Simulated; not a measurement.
# Charge state +1 of H_i (bond centre, by S) in MgSc2S4 (Fd-3m)

How does the lattice of MgSc2S4 (Fd-3m) respond to H_i (bond centre, by S) at charge +1, and which states lie at the filling edge? The model is a cell of 56 host atoms with 1 H put in.

Program: an electronic-structure code. Level of theory: plane-wave PAW DFT, PBEsol; relaxation and single points of a defect supercell at fixed charge in a uniform background. Results are calculated unless marked as measured.

Report form: the programs' logs are mostly left out.

## Step 1: Set-up

The cell holds 57 atoms: 8 Mg, 16 Sc, 32 S and 1 H. Its edges and angles: a = 10.581 Å, b = 10.581 Å, c = 10.581 Å, α = 90.0°, β = 90.0°, γ = 90.0°. It derives from MgSc2S4 (space group Fd-3m). Nearest the centre at fractional (0.316, 0.684, 0.684): H57 at 0.00 Å, Mg6 at 1.22 Å, S26 at 1.22 Å, S42 at 3.07 Å, S38 at 3.07 Å, S54 at 3.07 Å, Sc12 at 3.38 Å, Sc13 at 3.38 Å. The cell carries charge +1.

Known beforehand: the electronic dielectric constant, 6.61, and the static one, 15.67, computed on the host (DFPT, PBEsol).

The cell's shortest repeat is 10.6 Å.

## Step 2: Relaxing the atoms, PBEsol

Random displacements of about 0.05 Å break the site symmetry at the start, so that the relaxation can reach a distorted minimum if there is one. Forces are taken at one point at (¼, ¼, ¼). The cell holds 1 electron fewer than the neutral one, with a uniform background that keeps it neutral on the whole.

qp1.relax/input.yaml reads:

```yaml
crystal:
  lattice:
    - [10.58071308, 0.0, 0.0]
    - [0.0, 10.58071308, 0.0]
    - [0.0, 0.0, 10.58071308]
  atoms:
    - { symbol: Mg, position: [0.0, 0.0, 0.0] }
    - { symbol: Mg, position: [0.0, 0.5, 0.5] }
    - { symbol: Mg, position: [0.5, 0.0, 0.5] }
    - { symbol: Mg, position: [0.5, 0.5, 0.0] }
    - { symbol: Mg, position: [0.25, 0.25, 0.25] }
    - { symbol: Mg, position: [0.25, 0.75, 0.75] }
    - { symbol: Mg, position: [0.75, 0.25, 0.75] }
    - { symbol: Mg, position: [0.75, 0.75, 0.25] }
[... 44 atom lines left out ...]
    - { symbol: S, position: [0.11691722, 0.38308278, 0.11691722] }
    - { symbol: S, position: [0.11691722, 0.88308278, 0.61691722] }
    - { symbol: S, position: [0.61691722, 0.38308278, 0.61691722] }
    - { symbol: S, position: [0.61691722, 0.88308278, 0.11691722] }
  supercell: [1, 1, 1]
  defects:
    - { interstitial: { symbol: H, position: [0.316325, 0.683675, 0.683675] } }
total_charge: 1
basis:
  ecutwfc: 420
  xc_grid: 2
hamiltonian:
  xc: pbesol
kpoints:
  mp_grid: { grid: [1, 1, 1], shift: [0.25, 0.25, 0.25] }
scf:
  occupations: { method: fixed }
  max_iter: 60
output:
  forces: true
  charged_corrections: { epsilon: 6.61, static_epsilon: 15.67 }
relax:
  f_tol: 0.02
  max_steps: 80
  random_displacement: { amplitude: 0.05, seed: 3901 }
checkpoint:
  write: "../qp1.relax.run"
  compress: false
  write_wavefunctions: true
  write_every: 100000
```

Started as:

```bash
dft run input.yaml --threads 4 --pin off --max-ram 7536MiB --backend cpu --events-out ev --progress --plain --runs-dir out
```

Run time: 2.7 min. Hardware: 4 threads of Arm Neoverse V1, shared host; peak memory 2 GiB; 10 min of CPU time.

Step by step:

```csv
step,energy less that of the first step (eV),largest force component (eV/Å)
1,0.0000,9.1411
2,-2.5306,5.1955
3,-4.0710,1.9831
4,-4.6176,0.8460
5,-4.8469,0.4690
6,-4.9968,0.4449
7,-5.1354,0.2931
8,-5.2463,0.2843
9,-5.3453,0.2150
10,-5.4180,0.1197
11,-5.4310,0.1146
12,-5.4373,0.0443
13,-5.4390,0.0080
```

The atoms that moved most (Å, from the sites as typed, ahead of the random displacement, the mean shift of all atoms taken out):

```csv
atom,dx,dy,dz,length
Mg6,-1.017,1.000,1.000,1.742
Mg1,-0.130,0.126,0.126,0.221
S32,0.178,-0.024,-0.024,0.181
S49,0.018,-0.177,-0.019,0.179
S46,0.018,-0.019,-0.177,0.179
H57,0.077,0.067,0.064,0.121
Sc18,-0.004,0.013,-0.116,0.117
Sc13,-0.004,-0.116,0.013,0.117
```

The largest force component ends at 0.0080 eV/Å, within the tolerance of 0.02 eV/Å. The energy fell by 5.44 eV, counted from the randomly displaced start.

Neighbours of H57 at the end:

```csv
atom,distance (Å)
S26,1.361
S42,2.874
Mg6,2.929
S54,3.021
S38,3.023
Sc12,3.444
Sc18,3.553
Sc13,3.555
```

## Step 3: Single point

Defect states can disperse in a cell of this size, so the energy is taken again at a 2×2×2 shifted mesh, on the relaxed structure. This run also reports how far each state near the gap is spread.

The sampling is now a 2×2×2 shifted mesh.

qp1.point/input.yaml reads:

```yaml
crystal:
  checkpoint: "../qp1.relax.run"
  host: checkpoint
total_charge: 1
basis:
  ecutwfc: 420
  xc_grid: 2
hamiltonian:
  xc: pbesol
kpoints:
  mp_grid: { grid: [2, 2, 2], shift: [0.5, 0.5, 0.5] }
scf:
  occupations: { method: fermi_dirac, width: 0.01 }
  max_iter: 60
output:
  forces: true
  eigenvalues: true
  charged_corrections:
    epsilon: 6.61
    static_epsilon: 15.67
    defect_position: [0.316325, 0.683675, 0.683675]
  eigenstates: { localisation: true }
  populations: true
  band_densities: [{ bands: [v1, v1] }, { bands: [c1, c1] }]
  write_density: true
  write_potential: true
  volumetric_format: npy
checkpoint:
  read: "../qp1.relax.run"
  write: "../qp1.point.run"
  compress: false
  write_wavefunctions: false
  write_every: 100000
```

Elapsed: 1.7 min, on 4 threads; peak memory 5.3 GiB.

Under PBEsol at a 2×2×2 shifted mesh the largest force component on this structure is 0.02 eV/Å.

From eigenstates.tsv, first k-point; energies on the run's zero. The participation number counts the atoms that a state is spread over, of 57; bands count from 0.

```csv
spin,band,energy (eV),occupation,participation,largest share on,share
both,218,5.260,2.00,24.7,S25,0.11
both,219,5.457,2.00,32.0,S31,0.07
both,220,5.492,2.00,30.6,S41,0.06
both,221,5.543,2.00,31.6,S42,0.07
both,222,5.773,2.00,35.7,S31,0.05
both,223,5.799,2.00,37.1,S31,0.04
both,224,7.765,0.00,38.0,Sc12,0.05
both,225,7.881,0.00,25.7,Sc24,0.09
both,226,7.895,0.00,28.8,Sc22,0.06
both,227,8.053,0.00,30.6,Sc18,0.06
both,228,8.072,0.00,26.4,Sc23,0.08
```

Under PBEsol at the first k-point of a 2×2×2 shifted mesh, the highest filled state is spread over 37 of 57 atoms, and the lowest empty one, 1.97 eV above it, is spread over 38 of 57 atoms.

Löwdin populations of the atoms near the centre, and their excess over far atoms of the same element, which can also hold differences between inequivalent host sites (the log counts sites from 0):

```csv
atom,distance from the centre (Å),electrons,excess
H57,0.12,0.848,-
S26,1.32,6.301,-0.404
Mg6,2.96,8.542,-0.013
S42,2.98,6.661,-0.044
S54,3.00,6.659,-0.046
S38,3.00,6.659,-0.046
Sc12,3.49,10.164,-0.007
Sc18,3.49,10.165,-0.005
```

Smooth density of the highest filled band in the ac plane at fractional y = 0.684, through the centre, with atoms of H within 0.45 Å of it.

Ten even steps from '_' (0.00 × 1e-2 Å⁻³) to '@' (1.50 × 1e-2 Å⁻³), each cell a mean:
```
________....__________________________....__________________
________::::..______________________..--==--..______________
__....::====::____________________..::==**==..______________
__..--++++==::__________________..==**##**--..______________
__..::----::..__________________..--**++--..________________
__________________________________..::::..__________________
____________________________________________________..::..__
________________________......______________________--++==..
______________________::====::________________..::==##@@**::
__________________..::==**==::________________::==%%@@%%==..
__________________..::====::..________________..::====--..__
____________________......________________________....______
__________..__________________________....__________________
________::--::..____________________..----..________________
__..::::==**==::________________..--==++==::________________
__::++####**--..______________..::==**++==::________________
__..==**++--..__________________..::----::..________________
____..::....________________________..______________________
______________________..::..________________________________
______________________--++--..______________________..::--..
..______________..::--##@@++::____________________..--****--
..______________::==##@@%%==..__________________::==%%@@##--
________________..::==++--..____________________::==****==::
____________________....__________________________..::::..__
```
Columns run along a (10.6 Å), rows up along c (10.6 Å). Atoms in or near the plane, at fractional coordinates: H at (0.32, 0.69).

Smooth density of the lowest empty band in the ac plane at fractional y = 0.684, through the centre, with atoms of H within 0.45 Å of it.

Ten steps, logarithmic in the rise over the least value, from '_' (0.00 × 1e-2 Å⁻³) to '@' (2.30 × 1e-2 Å⁻³), each cell a mean:
```
::----====--::....____________________::::::----==++++==--::
----==--::....____________________..::--==--::::--==**##**==
++==----==++==--::::....________..::--==--::::--++****####**
++--::==******++==----::________::--==------==**%%@@%%++##**
==::..==******++++++==::..____..::----::==++++**##%%**::++++
::..__--==++++********==..__..------::--++********++--..----
::____::--==++**##%%%%++....--==++==::++####****++--::------
..____..::--==++##@@%%++::====++****==%%@@%%##++--::--====::
______....::::--==++++--==++++++**%%##%%@@%%++--::--====--..
__________________..--++++++======**%%##==::..::----==--..__
______________..::--++++++--::..::==******==--------::..____
____________..::--==++==--::..__..::==++++==--::::..________
________..::::--==++**++==::....::--====--::....____________
____..::--------==**##%%**==::::--==--::..__________________
__..::--==--::::::--**%%%%**++====--::--====--::::....______
..::====------==++%%@@%%++**++==--..--******++==----::..____
..------::--++++##%%@@%%::++++==::__==******++++====::..____
::--::..--++++****####++..----::..__--++++++========--..____
----::::++##******++==::::--::..____::========++++++==::__..
====--==%%@@##**==--::::----::..____::--======++++**++--..::
==++**++@@@@##==::::--====::..______..::----====++++++--::--
--++####**==::::::======--..__________........::------::::::
::==**####**==----------..______________________....::::::::
::--==++**++==--::::....__________________....::--------::..
```
Columns run along a (10.6 Å), rows up along c (10.6 Å). Atoms in or near the plane, at fractional coordinates: H at (0.32, 0.69).

Valence density in the ac plane at fractional y = 0.684, through the centre, with atoms of H within 0.45 Å of it. It is the smooth field of the valence electrons, not physical close to the nuclei.

Values in e/Å³, 13 rows by 16 columns, each cell a mean:
```
0.1 0.4 0.4 0.2 0.0 0.0 0.0 0.0 0.1 0.3 0.4 0.2 0.1 0.2 0.3 0.1
0.3 0.7 0.8 0.3 0.1 0.0 0.0 0.0 0.2 0.8 1.1 0.6 0.2 0.9 1.5 0.3
0.1 0.3 0.4 0.1 0.0 0.0 0.0 0.0 0.1 0.5 0.7 0.3 0.1 0.2 0.4 0.1
0.0 0.0 0.0 0.0 0.2 0.6 0.2 0.1 0.1 0.2 0.3 0.1 0.1 0.4 0.4 0.2
0.1 0.0 0.0 0.0 0.3 0.9 0.7 0.4 0.1 0.8 1.8 0.4 0.3 0.9 1.0 0.4
0.1 0.0 0.0 0.0 0.1 0.4 0.6 0.3 0.1 0.4 0.8 0.2 0.2 0.6 0.6 0.2
0.1 0.1 0.1 0.1 0.1 0.1 0.2 0.1 0.1 0.2 0.2 0.1 0.1 0.1 0.1 0.1
0.2 0.6 0.8 0.4 0.2 0.7 1.0 0.2 0.3 0.7 0.7 0.3 0.1 0.0 0.0 0.0
0.2 0.8 1.0 0.5 0.2 1.1 1.6 0.2 0.2 0.6 0.7 0.3 0.1 0.0 0.0 0.0
0.1 0.3 0.4 0.2 0.1 0.2 0.2 0.1 0.1 0.1 0.2 0.3 0.5 0.1 0.1 0.1
0.1 0.4 0.5 0.1 0.3 0.7 0.7 0.2 0.0 0.0 0.0 0.1 0.2 0.5 0.5 0.2
0.2 1.0 1.4 0.2 0.4 0.9 1.0 0.3 0.1 0.0 0.0 0.0 0.2 0.7 0.9 0.4
0.1 0.2 0.2 0.1 0.1 0.3 0.3 0.1 0.0 0.0 0.0 0.0 0.1 0.3 0.4 0.2
```
Columns run along a (10.6 Å), rows up along c (10.6 Å). Atoms in or near the plane, at fractional coordinates: H at (0.32, 0.69).

## Step 4: One more run at this charge

A result that moves with a numerical setting isn't converged in it, so settings are changed against the first run's last step.

qp1.try0/input.yaml reads:

```yaml
crystal:
  lattice:
    - [10.58071308, 0.0, 0.0]
    - [0.0, 10.58071308, 0.0]
    - [0.0, 0.0, 10.58071308]
  atoms:
    - { symbol: Mg, position: [-0.01287435, 0.01189876, 0.0120147] }
    - { symbol: Mg, position: [0.00543733, 0.49846614, 0.49858404] }
[... 3 atom lines left out ...]
    - { symbol: Mg, position: [0.15331659, 0.84451806, 0.84457841] }
[... 5 atom lines left out ...]
    - { symbol: Sc, position: [0.63526922, 0.62466008, 0.62474225] }
    - { symbol: Sc, position: [0.37405988, 0.36403461, 0.62638115] }
[... 4 atom lines left out ...]
    - { symbol: Sc, position: [0.37407945, 0.62627105, 0.36412726] }
[... 7 atom lines left out ...]
    - { symbol: S, position: [0.38851233, 0.61155759, 0.61164633] }
[... 3 atom lines left out ...]
    - { symbol: S, position: [0.36642853, 0.86639743, 0.36107973] }
[... 7 atom lines left out ...]
    - { symbol: S, position: [0.12194082, 0.61270518, 0.87744638] }
[... 3 atom lines left out ...]
    - { symbol: S, position: [0.38563975, 0.87678865, 0.87689856] }
[... 5 atom lines left out ...]
    - { symbol: S, position: [0.6381371, 0.86561543, 0.63267255] }
[... 3 atom lines left out ...]
    - { symbol: S, position: [0.63814771, 0.63256891, 0.8657101] }
[... 1 atom line left out ...]
    - { symbol: S, position: [0.12191858, 0.87734671, 0.61283116] }
[... 2 atom lines left out ...]
    - { symbol: H, position: [0.32307762, 0.68996912, 0.68986724] }
  host:
    repeats: [1, 1, 1]
    atoms:
      - { symbol: Mg, position: [0.0, 0.0, 0.0] }
      - { symbol: Mg, position: [0.0, 0.5, 0.5] }
      # ... 54 more atoms of the perfect host
total_charge: 1
basis:
  ecutwfc: "18.4 Ry"
  xc_grid: 2
  ecutrho_ratio: 4
hamiltonian:
  xc: pbesol
kpoints:
  mp_grid: { grid: [1, 1, 1], shift: [0.25, 0.25, 0.25] }
scf:
  occupations: { method: fixed }
  max_iter: 60
output:
  forces: true
  eigenvalues: true
  charged_corrections:
    epsilon: 6.61
    static_epsilon: 15.67
    defect_position: [0.316325, 0.683675, 0.683675]
```

Run time: 12 s. Hardware: 4 threads; peak memory 1.1 GiB.

The run converged with other settings, drawn as a test and not checked for convergence; the results below rest on the first set.

What was changed: basis.ecutrho_ratio = 4 and basis.ecutwfc = "18.4 Ry" (was 420).

Its energy stands 8.953 eV above that of the sound run.

From the caveats of place-levels on the PBEsol run of this state at a 2×2×2 shifted mesh, each cut to its opening words:

- charge +1: it parts from the run at its places by a charge that spreads by about 3.8 Å along one vector (1.8 Å or more is wide), by its potential at epsilon 6.61, taken [...]
- charge +1: its alignment with the host at atomic sites is doubtful: the mean over the far sites moves by -0.0807 eV from their farther parts to their nearer, more than [...]
- charge +1: the far atoms show a dipole or second moment of the defect's charge, for which the correction takes or leaves out 0.054 eV: further moments aren't read, and [...]

## Step 5: Outcome

```json
{"charge": "+1", "total moment": "none, the run has no spin polarisation", "energy gained in the first finished relaxation of this state as set up": "5.44 eV, from the start as set up", "largest displacement from the places given at the start": "1.74 Å", "neighbours of H57": "S 1.36, S 2.87, Mg 2.93, S 3.02, S 3.02, Sc 3.44 Å", "highest filled state at the first k-point": "spread over 37 of 57 atoms", "lowest empty state at the first k-point": "1.97 eV above it, spread over 38 of 57 atoms"}
```

**Reading.** At charge +1 the cell relaxes by 5.44 eV from its start (a figure that depends in part on that start) in its first finished relaxation; after the last one (PBEsol) atoms stand up to 1.74 Å from the places given at the start; at the first k-point the highest filled state is spread over 37 of 57 atoms and the lowest empty one lies 1.97 eV above it. place-levels (PBEsol) holds charge +1 at 0 μB, and puts (+1/0) at 1.48 eV (with band filling) (no change of the lowest state) above the valence top, with a gap of 1.46 eV. The energy fell by 5.439 eV from the randomly displaced start; against the sites as typed, Mg6 ends farthest off, by 1.74 Å, once the mean shift is taken out. Against a neutral run at the same places, place-levels reads the difference in charge as wide (3.82 Å where it is widest against the cell, wide from 1.83 Å); the carrier so read can be that of either run. Limits: PBEsol makes the gap too small and tends to spread out bound carriers.

[Logs are printed without paths, hosts, clocks, repeated set-up lines and the standing remarks that a program may print on its own settings, such as how far it seeks lower states.]

[Hosts, paths, dates, database ids (printed as entryN), source tags and the programs' standing remarks are cut or masked in the printed files.]

[A defect's name tells the site on which it was built; relaxed atoms can leave that site.]

[For some hosts the program warned that the k-mesh of the response run may be too coarse for force constants and the static dielectric constant; such warnings are not shown here.]
